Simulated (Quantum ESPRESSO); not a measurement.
# Tuning a hybrid functional on ZnSe (Stilleite), part 3 of 3

How does the gap of ZnSe (Stilleite) depend on the share of exact exchange in a hybrid functional?

Quantum ESPRESSO 7.5; DFT PBE, scalar-relativistic, plane waves, PseudoDojo norm-conserving pseudopotentials, table sr-pbe-0.4.1-standard (the session's first sound run).

So far. Step 6 (Hybrid run, α = 0.15): At α = 0.15 the gap is 2.378 eV, +375 meV from α = 0.1.

### Step 7. Hybrid run, α = 0.2

Level of this step: DFT PBE0-type hybrid, scalar-relativistic, plane waves, PseudoDojo norm-conserving pseudopotentials, table sr-pbe-0.4.1-standard (Quantum ESPRESSO).

Against step 6, at the same geometry, the exact exchange changes.

Contents of scf.in:

```
&control
   calculation = 'scf'
   prefix = 'x'
   outdir = './tmp'
   pseudo_dir = './pseudo'
   tprnfor = .false.
   tstress = .false.
/
&system
   ibrav = 0
   nat = 2
   ntyp = 2
   ecutwfc = 86.0
   input_dft = 'pbe0'
   occupations = 'fixed'
   nbnd = 20
   nqx1 = 4
   nqx2 = 4
   nqx3 = 4
   ecutfock = 129
   exx_fraction = 0.2
/
&electrons
   conv_thr = 1.0d-08
   mixing_beta = 0.7
   electron_maxstep = 100
/
ATOMIC_SPECIES
 Zn     65.3800  Zn.upf
 Se     78.9710  Se.upf
CELL_PARAMETERS angstrom
     0.000000000    2.833800000    2.833800000
     2.833800000    0.000000000    2.833800000
     2.833800000    2.833800000    0.000000000
ATOMIC_POSITIONS crystal
 Zn     0.000000000   0.000000000   0.000000000
 Se     0.750000000   0.750000000   0.750000000
K_POINTS automatic
 4 4 4 0 0 0
```

Command:

```
$ OMP_NUM_THREADS=1 mpirun -n 4 pw.x -nk 4 -in scf.in > scf.out
```

What it wrote:

```text
[banner, memory and clock lines left out]
Program PWSCF v.7.5

     IMPORTANT: XC functional enforced from input :
     Exchange-correlation= PBE0
                           (   6   4   8   4   0   0   0)
     EXX-fraction              =        0.25
     Any further DFT definition will be discarded
     Please, verify this is what you really want

     EXX fraction changed:   0.20
     Message from routine setup :
     BEWARE: nonlinear core correction is not consistent with hybrid XC
[...]
estimated scf accuracy    <          7.8E-09 Ry

     convergence has been achieved in   1 iterations

     Using ACE for calculation of exact exchange
     ACE projected onto    20 (nbndproj) and applied to    20 (nbnd) bands

!!   total energy              =    -653.75979220 Ry
     Harris-Foulkes estimate   =    -653.75979221 Ry
     est. exchange err (dexx)  =          2.6E-09 Ry
     - averaged Fock potential =      21.64276364 Ry
     + Fock energy (ACE)       =     -10.82140333 Ry

     EXX self-consistency reached

     XML data file, charge density, pseudopotentials, collected wavefunctions
```

The job ended after 1.9 min (4 MPI ranks of AMD EPYC 9R14 (Zen 4), shared host; peak memory 0.47 GiB; 7.7 min of CPU time).

At α = 0.2 the gap is 2.760 eV, +382 meV from α = 0.15.

### Step 8. Hybrid run, α = 0.25

Against step 7, at the same geometry, the exact exchange changes.

scf.in: that of step 7 with these lines changed.

```diff
@@ -20,3 +20,3 @@
    ecutfock = 129
-   exx_fraction = 0.2
+   exx_fraction = 0.25
 /
```

What it wrote:

```text
[banner, memory and clock lines left out]
Program PWSCF v.7.5

     IMPORTANT: XC functional enforced from input :
     Exchange-correlation= PBE0
                           (   6   4   8   4   0   0   0)
     EXX-fraction              =        0.25
     Any further DFT definition will be discarded
     Please, verify this is what you really want

     EXX fraction changed:   0.25
     Message from routine setup :
     BEWARE: nonlinear core correction is not consistent with hybrid XC
[...]
estimated scf accuracy    <          7.2E-10 Ry

     convergence has been achieved in   2 iterations

     Using ACE for calculation of exact exchange
     ACE projected onto    20 (nbndproj) and applied to    20 (nbnd) bands

!!   total energy              =    -652.04081745 Ry
     Harris-Foulkes estimate   =    -652.04081745 Ry
     est. exchange err (dexx)  =          5.1E-09 Ry
     - averaged Fock potential =      27.06389392 Ry
     + Fock energy (ACE)       =     -13.53196826 Ry

     EXX self-consistency reached

     XML data file, charge density, pseudopotentials, collected wavefunctions
```

Elapsed: 1.9 min, on 4 MPI ranks; peak memory 0.46 GiB; 7.8 min of CPU time.

At α = 0.25 the gap is 3.148 eV, +388 meV from α = 0.2.

### Step 9. Hybrid run, α = 0.3

Against step 8, at the same geometry, the exact exchange changes.

scf.in: that of step 8 with these lines changed.

```diff
@@ -20,3 +20,3 @@
    ecutfock = 129
-   exx_fraction = 0.25
+   exx_fraction = 0.3
 /
```

What it wrote:

```text
[banner, memory and clock lines left out]
Program PWSCF v.7.5

     IMPORTANT: XC functional enforced from input :
     Exchange-correlation= PBE0
                           (   6   4   8   4   0   0   0)
     EXX-fraction              =        0.25
     Any further DFT definition will be discarded
     Please, verify this is what you really want

     EXX fraction changed:   0.30
     Message from routine setup :
     BEWARE: nonlinear core correction is not consistent with hybrid XC
[...]
estimated scf accuracy    <          7.5E-09 Ry

     convergence has been achieved in   1 iterations

     Using ACE for calculation of exact exchange
     ACE projected onto    20 (nbndproj) and applied to    20 (nbnd) bands

!!   total energy              =    -650.32378799 Ry
     Harris-Foulkes estimate   =    -650.32378799 Ry
     est. exchange err (dexx)  =          3.8E-09 Ry
     - averaged Fock potential =      32.48928448 Ry
     + Fock energy (ACE)       =     -16.24466998 Ry

     EXX self-consistency reached

     XML data file, charge density, pseudopotentials, collected wavefunctions
```

Wall time 2.2 min (4 MPI ranks); peak memory 0.46 GiB; 8.9 min of CPU time.

At α = 0.3 the gap is 3.544 eV, +396 meV from α = 0.25.

### Step 10. Hybrid run, α = 0.35

The geometry of step 9 again, with the exact exchange changed.

scf.in: that of step 9 with these lines changed.

```diff
@@ -20,3 +20,3 @@
    ecutfock = 129
-   exx_fraction = 0.3
+   exx_fraction = 0.35
 /
```

What it wrote:

```text
[banner, memory and clock lines left out]
Program PWSCF v.7.5

     IMPORTANT: XC functional enforced from input :
     Exchange-correlation= PBE0
                           (   6   4   8   4   0   0   0)
     EXX-fraction              =        0.25
     Any further DFT definition will be discarded
     Please, verify this is what you really want

     EXX fraction changed:   0.35
     Message from routine setup :
     BEWARE: nonlinear core correction is not consistent with hybrid XC
[...]
estimated scf accuracy    <          2.1E-09 Ry

     convergence has been achieved in   2 iterations

     Using ACE for calculation of exact exchange
     ACE projected onto    20 (nbndproj) and applied to    20 (nbnd) bands

!!   total energy              =    -648.60870605 Ry
     Harris-Foulkes estimate   =    -648.60870605 Ry
     est. exchange err (dexx)  =          6.6E-09 Ry
     - averaged Fock potential =      37.91868567 Ry
     + Fock energy (ACE)       =     -18.95937858 Ry

     EXX self-consistency reached

     XML data file, charge density, pseudopotentials, collected wavefunctions
```

It took 2.2 min on 4 MPI ranks; peak memory 0.46 GiB; 8.9 min of CPU time.

At α = 0.35 the gap is 3.945 eV, +401 meV from α = 0.3.

### Step 11. Hybrid run, α = 0.4

Against step 10, at the same geometry, the exact exchange changes.

scf.in: that of step 10 with these lines changed.

```diff
@@ -20,3 +20,3 @@
    ecutfock = 129
-   exx_fraction = 0.35
+   exx_fraction = 0.4
 /
```

What it wrote:

```text
[banner, memory and clock lines left out]
Program PWSCF v.7.5

     IMPORTANT: XC functional enforced from input :
     Exchange-correlation= PBE0
                           (   6   4   8   4   0   0   0)
     EXX-fraction              =        0.25
     Any further DFT definition will be discarded
     Please, verify this is what you really want

     EXX fraction changed:   0.40
     Message from routine setup :
     BEWARE: nonlinear core correction is not consistent with hybrid XC
[...]
estimated scf accuracy    <          6.1E-09 Ry

     convergence has been achieved in   1 iterations

     Using ACE for calculation of exact exchange
     ACE projected onto    20 (nbndproj) and applied to    20 (nbnd) bands

!!   total energy              =    -646.89557458 Ry
     Harris-Foulkes estimate   =    -646.89557458 Ry
     est. exchange err (dexx)  =          4.0E-09 Ry
     - averaged Fock potential =      43.35239873 Ry
     + Fock energy (ACE)       =     -21.67623163 Ry

     EXX self-consistency reached

     XML data file, charge density, pseudopotentials, collected wavefunctions
```

The job ended after 2.7 min (4 MPI ranks; peak memory 0.46 GiB; 11 min of CPU time).

At α = 0.4 the gap is 4.354 eV, +408 meV from α = 0.35.

### Step 12. Hybrid run, α = 0.45

Against step 11, at the same geometry, the exact exchange changes.

scf.in: that of step 11 with these lines changed.

```diff
@@ -20,3 +20,3 @@
    ecutfock = 129
-   exx_fraction = 0.4
+   exx_fraction = 0.45
 /
```

What it wrote:

```text
[banner, memory and clock lines left out]
Program PWSCF v.7.5

     IMPORTANT: XC functional enforced from input :
     Exchange-correlation= PBE0
                           (   6   4   8   4   0   0   0)
     EXX-fraction              =        0.25
     Any further DFT definition will be discarded
     Please, verify this is what you really want

     EXX fraction changed:   0.45
     Message from routine setup :
     BEWARE: nonlinear core correction is not consistent with hybrid XC
[...]
estimated scf accuracy    <          1.2E-09 Ry

     convergence has been achieved in   2 iterations

     Using ACE for calculation of exact exchange
     ACE projected onto    20 (nbndproj) and applied to    20 (nbnd) bands

!!   total energy              =    -645.18439714 Ry
     Harris-Foulkes estimate   =    -645.18439714 Ry
     est. exchange err (dexx)  =          6.3E-09 Ry
     - averaged Fock potential =      48.79009303 Ry
     + Fock energy (ACE)       =     -24.39508428 Ry

     EXX self-consistency reached

     XML data file, charge density, pseudopotentials, collected wavefunctions
```

It took 2.5 min on 4 MPI ranks; peak memory 0.46 GiB.

At α = 0.45 the gap is 4.767 eV, +413 meV from α = 0.4.

### Step 13. What came out

```
α = 0.01 : gap 1.349 eV
α = 0.05 : gap 1.636 eV
α = 0.1  : gap 2.003 eV
α = 0.15 : gap 2.378 eV
α = 0.2  : gap 2.760 eV
α = 0.25 : gap 3.148 eV
α = 0.3  : gap 3.544 eV
α = 0.35 : gap 3.945 eV
α = 0.4  : gap 4.354 eV
α = 0.45 : gap 4.767 eV
```

**Reading.** The gap grows almost linearly with the share α of exact exchange: E_g = 1.23 eV + 7.77 eV · α, with a largest miss of 39 meV. The exchange is unscreened, so its long-range part is mixed in too and converges slowly with the mesh. The gap is read on the 4×4×4 mesh, with exchange summed on 4×4×4 points; an extremum off the mesh would lower it, and a coarse exchange sum shifts gap and slope. Total energies of these runs are not comparable with the semilocal one. The pseudopotentials and their core corrections were made with PBE. Spin–orbit coupling is left out.

[Launcher and loader lines and one remark on files are left out of these logs.]

[Logs are printed without paths, hosts, clocks, repeated set-up lines and the standing remarks that a program may print on its own settings, such as how far it seeks lower states.]

[Hosts, paths, dates, database ids (printed as entryN), source tags and the programs' standing remarks are cut or masked in the printed files.]
